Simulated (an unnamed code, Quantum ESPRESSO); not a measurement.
# GaN (Fm-3m): what a setting does to the phonons, part 2 of 2

Wanted: convergence of the phonon frequencies of GaN (Fm-3m).

Quantum ESPRESSO 7.5; DFT LDA, scalar-relativistic, plane waves, GBRV ultrasoft pseudopotentials.

So far. Step 27 (Zone-centre response, cutoff 36 Ry): The highest optical mode lies at 260.6 cm⁻¹, -2.0 from the run before. Step 28 (Linear response at Γ, cutoff 45 Ry): The highest optical mode lies at 261.4 cm⁻¹, +0.8 from the run before. The relaxed cell has a = 4.184 Å (conventional setting).

## (29) Self-consistent run for the response, cutoff 56 Ry

Contents of scf.in:

```
 &control
    calculation='scf',
    prefix='x',
    outdir='./tmp',
    pseudo_dir='./pseudo',
    tprnfor=.true.,
    tstress=.true.,
 /
 &system
    ibrav=0,
    nat=2,
    ntyp=2,
    ecutwfc=56.0,
    ecutrho=336.0,
    occupations='smearing',
    smearing='gaussian',
    degauss=0.002,
 /
 &electrons
    conv_thr=1.0d-12,
    mixing_beta=0.7,
    electron_maxstep=100,
 /
ATOMIC_SPECIES
 Ga     69.7230  Ga.upf
 N      14.0070  N.upf
CELL_PARAMETERS angstrom
    -2.091751626    0.000000000    2.091751626
     0.000000000    2.091751626    2.091751626
    -2.091751626    2.091751626    0.000000000
ATOMIC_POSITIONS crystal
 Ga     0.000000000   0.000000000   0.000000000
 N      0.500000000   0.500000000   0.500000000
K_POINTS automatic
 12 12 12 0 0 0
```

On the command line:

```
OMP_NUM_THREADS=1 mpirun -n 4 pw.x -nk 4 -in scf.in > scf.out
```

## (30) Zone-centre response, cutoff 56 Ry

It starts from a fresh copy of the ground state of step 29.

Contents of ph.in:

```
phonons
 &inputph
    prefix='x',
    outdir='./tmp',
    fildyn='s.dyn',
    tr2_ph=1.0d-18,
    alpha_mix(1)=0.4,
    nmix_ph=8,
 /
0.000000000 0.000000000 0.000000000
```

On the command line:

```
OMP_NUM_THREADS=1 mpirun -n 4 ph.x -nk 4 -in ph.in > ph.out
```

The highest optical mode lies at 261.2 cm⁻¹, -0.1 from the run before.

## (31) The series together: ecutwfc

No sum rule. Series, by row:

| ecutwfc (Ry) | mode 1 (cm⁻¹) | mode 2 (cm⁻¹) | mode 3 (cm⁻¹) | mode 4 (cm⁻¹) | mode 5 (cm⁻¹) | mode 6 (cm⁻¹) | pressure (GPa) |
| --- | --- | --- | --- | --- | --- | --- | --- |
| 16 | -3.42 | -3.42 | -3.42 | 451.5 | 451.5 | 451.5 | -1658 |
| 22 | 8.46 | 8.46 | 8.46 | 212.9 | 212.9 | 212.9 | -250.4 |
| 29 | -3.28 | -3.28 | -3.28 | 262.6 | 262.6 | 262.6 | -18.98 |
| 36 | -11.38 | -11.38 | -11.38 | 260.6 | 260.6 | 260.6 | -0.01 |
| 45 | -10.07 | -10.07 | -10.07 | 261.4 | 261.4 | 261.4 | -0.2 |
| 56 | -8.91 | -8.91 | -8.91 | 261.2 | 261.2 | 261.2 | 0.63 |

Shifts of the modes along the series. Frequency less that of the tightest run, optical mode 1 against ecutwfc:

```
ecutwfc (Ry)  frequency less that of the tightest run, optical mode 1 (cm⁻¹)
        16.0                                                             190
        22.0                                                           -48.4
        29.0                                                            1.35
        36.0                                                           -0.67
        45.0                                                            0.11
        56.0                                                               0
```

The loosest runs are far off; in its optical modes the run next to the reference lies 0.11 cm⁻¹ from it.

## (32) A second program

The same cell goes through another code, with its own cutoff. The potentials differ. Its k mesh is centred on Γ.

This step: DFT LDA, scalar-relativistic, plane waves, PseudoDojo norm-conserving pseudopotentials (unnamed code).

Contents of input.yaml:

```yaml
crystal:
  lattice:
    - [-2.091751626, 0.0, 2.091751626]
    - [0.0, 2.091751626, 2.091751626]
    - [-2.091751626, 2.091751626, 0.0]
  atoms:
    - { symbol: Ga, position: [0.0, 0.0, 0.0] }
    - { symbol: "N", position: [0.5, 0.5, 0.5] }
kpoints:
  mp_grid: { grid: [12, 12, 12] }
hamiltonian:
  xc: lda
  pseudopotentials: { kind: nc, accuracy: standard }
scf:
  occupations: { method: fixed }
output:
  eigenvalues: true
phonons:
  method: dfpt
```

On the command line:

```
dft run input.yaml --threads 4 --pin off --max-ram 8192MiB --backend cpu --events-out ev --progress --plain --runs-dir out
```

The job ended after 12 s (4 threads; peak memory 0.63 GiB).

Read from the output:

* gap on the k-mesh: 0.5963 eV
* sum-rule residual before enforcement: 8.11e-4 eV/Å²
* highest optical zone-centre mode (no LO-TO term): 245.1 cm⁻¹
* lowest optical zone-centre mode: 245.1 cm⁻¹

## (33) The two compared: QE GBRV and the unnamed code, PseudoDojo

Worked out from the results:

```
root-mean-square difference : 16.4 cm⁻¹
largest difference          : 16.4 cm⁻¹
```

Optical modes, paired by symmetry label. Frequencies side by side, by row:

```csv
q (reciprocal lattice),mode,QE GBRV (cm⁻¹),"unnamed code, PseudoDojo (cm⁻¹)"
0 0 0,4,261.5,245.1
0 0 0,5,261.5,245.1
0 0 0,6,261.5,245.1
```

At the zone centre the largest difference (acoustic modes at Γ apart) is 6 % of the highest mode.

## (34) Results

```
space group after relaxation                                           : Fm-3m
volume per atom                                                        : 9.15 Å³
gap on the k-mesh                                                      : 0.573 eV
highest optical zone-centre mode (no LO-TO term)                       : 261.5 cm⁻¹
imaginary optical modes at the zone centre (no q mesh in this session) : none
shift between the two narrowest values of degauss                      : 0 cm⁻¹
shift between the two tightest values of ecutwfc                       : 0.11 cm⁻¹
largest difference from the unnamed code, PseudoDojo                             : 16.4 cm⁻¹
```

What this shows: The step to the tightest ecutwfc moves no mode (acoustic ones at Γ apart) by more than 0.15 cm⁻¹, and from ecutwfc 36 Ry on these modes hold within 1 cm⁻¹ of the tightest run. Over the series in ecutwfc the highest listed mode runs from 212.9 to 451.5 cm⁻¹. The narrowest two smearings differ by 0.0 cm⁻¹ on this fixed k mesh; smearing and mesh have to be converged together. Over the series in degauss the highest listed mode runs from 261.4 to 265.5 cm⁻¹. At the LDA level the optical modes of GaN (Fm-3m) at the zone centre lie at 262 cm⁻¹. A gap of 0.57 eV stands on the final mesh although smearing was kept, so ε∞, Born charges and the LO-TO term are missing. QE GBRV and the unnamed code, PseudoDojo differ by 16.4 cm⁻¹ in the root mean square and by 16.4 cm⁻¹ at most, 6.3 % of the highest mode compared (acoustic modes at Γ left out); the two use different potentials, and the cell was not relaxed for the second set. These are harmonic frequencies at zero temperature: anharmonic shifts and linewidths and thermal expansion are left out. The LDA runs differ in the fit of the correlation energy, Perdew-Zunger in some and Perdew-Wang in others. The structure comes from a database and need not be the phase that is stable at ambient conditions.

[Host names and launcher messages were left out of these logs when they were recorded.]

[Logs are printed without paths, hosts, clocks, repeated set-up lines and the standing remarks that a program may print on its own settings, such as how far it seeks lower states.]

[Hosts, paths, dates, database ids (printed as entryN), source tags and the programs' standing remarks are cut or masked in the printed files.]
